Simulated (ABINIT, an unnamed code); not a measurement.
# CdS (Hawleyite): one GW calculation in two programs, part 2 of 2

Aim: repeat a many-body step on CdS (Hawleyite) in a second program.

ABINIT 10.8.3 and the unnamed code; PBE and many-body steps on it, plane waves. Known limits of the many-body steps: not at the basis limit; no spin-orbit coupling; coarse k mesh.

So far. Step 4 (ABINIT, norm-conserving, Godby-Needs plasmon pole): The gap on the mesh goes from 1.05 eV to 1.98 eV, a correction of +0.93 eV. Step 5 (unnamed code, norm-conserving, Godby-Needs plasmon pole): Against G0W0 in ABINIT (4×4×4 mesh, 148 bands, screening to 176.9 eV, Godby-Needs plasmon pole), the gap moves by −0.066 eV.

### Step 6. The unnamed code, PAW, contour deformation

This step: G0W0 on PBE, plane waves, PAW.

Contents of input.yaml:

```yaml
crystal:
  lattice:
    - [0.0, 2.9582, 2.9582]
    - [2.9582, 0.0, 2.9582]
    - [2.9582, 2.9582, 0.0]
  atoms:
    - { symbol: Cd, position: [0.0, 0.0, 0.0] }
    - { symbol: S, position: [0.25, 0.25, 0.25] }
kpoints:
  mp_grid: { grid: [4, 4, 4] }
hamiltonian:
  xc: pbe
scf:
  occupations: { method: fixed }
gw:
  n_empty_bands: 135
  ecut_chi: 176.87
  qp_bands: [v2, c2]
  qp_kpoints: [[0.0, 0.0, 0.0]]
  screening: { model: contour_deformation }
```

Started as:

```bash
> dft run input.yaml --threads 8 --pin off --max-ram 14745MiB --backend cpu --events-out ev --progress --plain --runs-dir out
```

Numbers of over 12 decimals in the logs are rounded to 6 here.

The log of the run:

```text
[...]
Crystal: 2 atoms, lattice volume = 51.774 Å³
Basis set: ecut = 420 eV, 965 PW (Γ)
Bands: 17, of which v1, the nominal top of the filled ones, is band 13 counted from 1 (12 counted from 0)
Symmetry: 24 space group operations
[...]
k-points: 8 of 64 (time reversal used)
[...]
SCF iter   1: F=—  HF=-9157.796479 eV  |F-HF|=—  |Δ(HF+E_count)|=         —  Δρ=6.04e-4  dr2=1.87e-4  ethr=1.77e-3  ⟨swp⟩=4.9  Hψ=584  notcnv=0  defer=13
[...]
SCF iter   6: F=-9157.797174 eV  HF=-9157.797174 eV  |F-HF|=2.53e-9  |Δ(HF+E_count)|=   1.24e-8  Δρ=7.36e-6  dr2=1.94e-8  ethr=3.11e-10  ⟨swp⟩=3.9  Hψ=506  notcnv=0
SCF 1 converged in 6 iterations: F = -9157.797174 eV  dr2 = 1.94e-8
[...]
NSCF: frozen V_eff on 8 k-points
G₀W₀ screening: q 1/8
[... further progress lines ...]
[...]
SCF converged after 6 iterations
Free energy (F): -9157.797174 eV
[...]
Internal energy: -9157.797174 eV  (E = F + TS)
E sigma→0 (E₀):  -9157.797174 eV
Fermi energy:    6.345233 eV
[...]
--- Band table (eV; the first three rows and the last of 8) ---
  k-point 0: bands = [... 9 lower, -0.8325, 6.3452, 6.3452, 6.3452, 7.3866, 12.8614, 12.8614, 12.8614]
  k-point 1: bands = [... 9 lower, -0.8286, 3.9489, 5.9798, 5.9798, 9.0213, 12.5616, 13.3413, 13.3413]
  k-point 2: bands = [... 9 lower, -0.4871, 2.1925, 5.6523, 5.6523, 9.2792, 13.3197, 13.3197, 13.6700]
  k-point 7: bands = [... 9 lower, -0.2662, 2.6393, 4.2613, 4.3029, 11.5766, 11.7711, 13.4691, 14.3755]
--- G₀W₀: contour deformation, 7 samples at zero and on the imaginary axis and 2 off it, 64 q-points, 135 empty bands' worth ---
[...]
0    12      6.3452   -20.6820     2.3687   -17.7654  0.7162     5.7758     5.7973  root
     0    13      6.3452   -20.6820     2.3687   -17.7654  0.7162     5.7758     5.7973  root
     0    14      7.3866    -8.3933    -3.7901   -12.2852  0.7551     7.4889     7.4884  root
     0    15     12.8614    -6.2934    -4.5164   -11.1350  0.7403    13.1927    13.1865  root
```

Wall time 6.6 s (8 threads of Intel Xeon Platinum 8488C (Sapphire Rapids), shared host); peak memory 0.83 GiB; 32 s of CPU time.

Numbers from this step:

| Property | Result |
| --- | --- |
| G0W0 gap on the points computed | 1.691 eV |
| starting gap on the mesh | 1.041 eV |
| Z at the valence top | 0.7162 |
| Z at the conduction bottom | 0.7551 |
| k of the valence top | 0, 0, 0 |
| k of the conduction bottom | 0, 0, 0 |
| gap by the linearised equation | 1.713 eV |

Against G0W0 in ABINIT (4×4×4 mesh, 148 bands, screening to 176.9 eV, Godby-Needs plasmon pole), the gap moves by −0.291 eV.

### Step 7. The unnamed code, norm-conserving, contour deformation

This step: G0W0 on PBE, plane waves, norm-conserving pseudopotentials.

Changes to input.yaml since step 6:

```diff
@@ -12,2 +12,3 @@
   xc: pbe
+  pseudopotentials: { kind: nc, accuracy: standard }
 scf:
@@ -20 +21,4 @@
   screening: { model: contour_deformation }
+  pair_densities: pseudo
+basis:
+  ecutwfc: 1278.94
```

The log of the run:

```text
[...]
Crystal: 2 atoms, lattice volume = 51.774 Å³
Basis set: ecut = 1278.94 eV, 5329 PW (Γ)
Bands: 17, of which v1, the nominal top of the filled ones, is band 13 counted from 1 (12 counted from 0)
Symmetry: 24 space group operations
[...]
k-points: 8 of 64 (time reversal used)
[...]
k-point 7: bands = [... 9 lower, -0.2004, 2.7083, 4.3301, 4.3708, 11.6442, 11.8413, 13.5426, 14.4498]
[...]
0    12      6.4123   -18.2262     2.4027   -15.1089  0.7147     5.6521     5.6977  root
     0    13      6.4123   -18.2262     2.4027   -15.1089  0.7147     5.6521     5.6977  root
     0    14      7.4535    -6.6889    -3.8294   -10.5803  0.7544     7.5156     7.5154  root
     0    15     12.9349    -5.6572    -4.5119   -10.4642  0.7400    13.2349    13.2299  root
[key lines of the parts left out:]
SCF converged after 7 iterations
Free energy (F): -5071.770683 eV
Fermi energy:    6.412299 eV
```

It took 9.8 s on 8 threads; peak memory 1.7 GiB; 57 s of CPU time.

Numbers from this step:

| Item | Value |
| --- | --- |
| G0W0 gap on the points computed | 1.818 eV |
| starting gap on the mesh | 1.041 eV |
| k of the valence top | 0, 0, 0 |
| k of the conduction bottom | 0, 0, 0 |
| gap by the linearised equation | 1.864 eV |

Against G0W0 in the unnamed code (4×4×4 mesh, 148 bands, screening to 176.87 eV, contour deformation), the gap moves by +0.127 eV.

### Step 8. The runs together

Times are wall times on the hardware named with each run, good to a factor of about two. A run's time includes the screening step that it read.

| run | mesh | bands | screening cutoff (eV) | DFT gap (eV) | gap on the mesh (eV) | direct (eV) | ε∞ used | time |
| --- | --- | --- | --- | --- | --- | --- | --- | --- |
| ABINIT, norm-conserving, Godby-Needs plasmon pole | 4×4×4 | 148 | 176.9 | 1.051 | 1.982 | 1.982 | 12.13 | - |
| unnamed code, norm-conserving, Godby-Needs plasmon pole | 4×4×4 | 148 | 176.87 | 1.041 | 1.916 | - | 11.71 | 6.5 s |
| unnamed code, PAW, contour deformation | 4×4×4 | 148 | 176.87 | 1.041 | 1.691 | - | 11.72 | 6.6 s |
| unnamed code, norm-conserving, contour deformation | 4×4×4 | 148 | 176.87 | 1.041 | 1.818 | - | 11.71 | 9.8 s |

### Step 9. What came out

- ABINIT, norm-conserving, Godby-Needs plasmon pole: 1.982 eV
- unnamed code, norm-conserving, Godby-Needs plasmon pole: 1.916 eV
- unnamed code, PAW, contour deformation: 1.691 eV
- unnamed code, norm-conserving, contour deformation: 1.818 eV
- known limits: not at the basis limit; no spin-orbit coupling; coarse k mesh

**Reading.** The unnamed code, norm-conserving, Godby-Needs plasmon pole lies −0.066 eV from ABINIT, norm-conserving, Godby-Needs plasmon pole; the starts differ by −0.010 eV and the shifts by −0.056 eV. The unnamed code solves the quasiparticle equation for its root while ABINIT linearises it; linearised, the unnamed code gives 1.920 eV, −0.062 eV from ABINIT. The unnamed code, PAW, contour deformation lies −0.291 eV from ABINIT, norm-conserving, Godby-Needs plasmon pole; the starts differ by −0.010 eV and the shifts by −0.281 eV. The unnamed code solves the quasiparticle equation for its root while ABINIT linearises it; linearised, the unnamed code gives 1.713 eV, −0.269 eV from ABINIT. The unnamed code, norm-conserving, contour deformation lies −0.164 eV from ABINIT, norm-conserving, Godby-Needs plasmon pole; the starts differ by −0.010 eV and the shifts by −0.154 eV. The unnamed code solves the quasiparticle equation for its root while ABINIT linearises it; linearised, the unnamed code gives 1.864 eV, −0.119 eV from ABINIT. Rows with PAW differ in potentials and in the treatment of core-valence exchange; only pairs with norm-conserving files and the same frequency model test the programs themselves. The unnamed code builds its density on the GW mesh itself and its time holds the whole chain; ABINIT read a density from a denser mesh. Bands and cutoff are finite, so the gap is not at the basis limit. The miss can reach some tenths of an eV and take either sign; the mesh is an error of its own. In the G0W0 runs levels were corrected at 1 k point alone, so a gap called «on the mesh» is the least over those, and an edge elsewhere would be missed. The 4×4×4 mesh is coarse for this cell (its supercell is 17 Å along the shortest edge). The RPA ε∞ on it, from the PBE start, is 11.71; such meshes misread the long-range screening, most where the gap is narrow. The many-body steps are scalar-relativistic: spin-orbit coupling is not in them.

[Paths, hosts, dates, memory and timing lines, banners, echoed tables and standing remarks are left out of the program output.]

[Logs are printed without paths, hosts, clocks, repeated set-up lines and the standing remarks that a program may print on its own settings, such as how far it seeks lower states.]

[Runs of the session that timed out or met a known fault of the program may be left out.]

[Hosts, paths, dates, database ids (printed as entryN), source tags and the programs' standing remarks are cut or masked in the printed files.]

[G0W0 gaps are taken among the corrected bands and points alone; a level outside them can change the order at an edge.]

[Where the unnamed code stands beside ABINIT at settings called matched, ABINIT's density can come from a denser mesh and the files from another edition; pairs whose starting gaps differed by over 0.03 eV were left out, so agreement reads better than it is.]
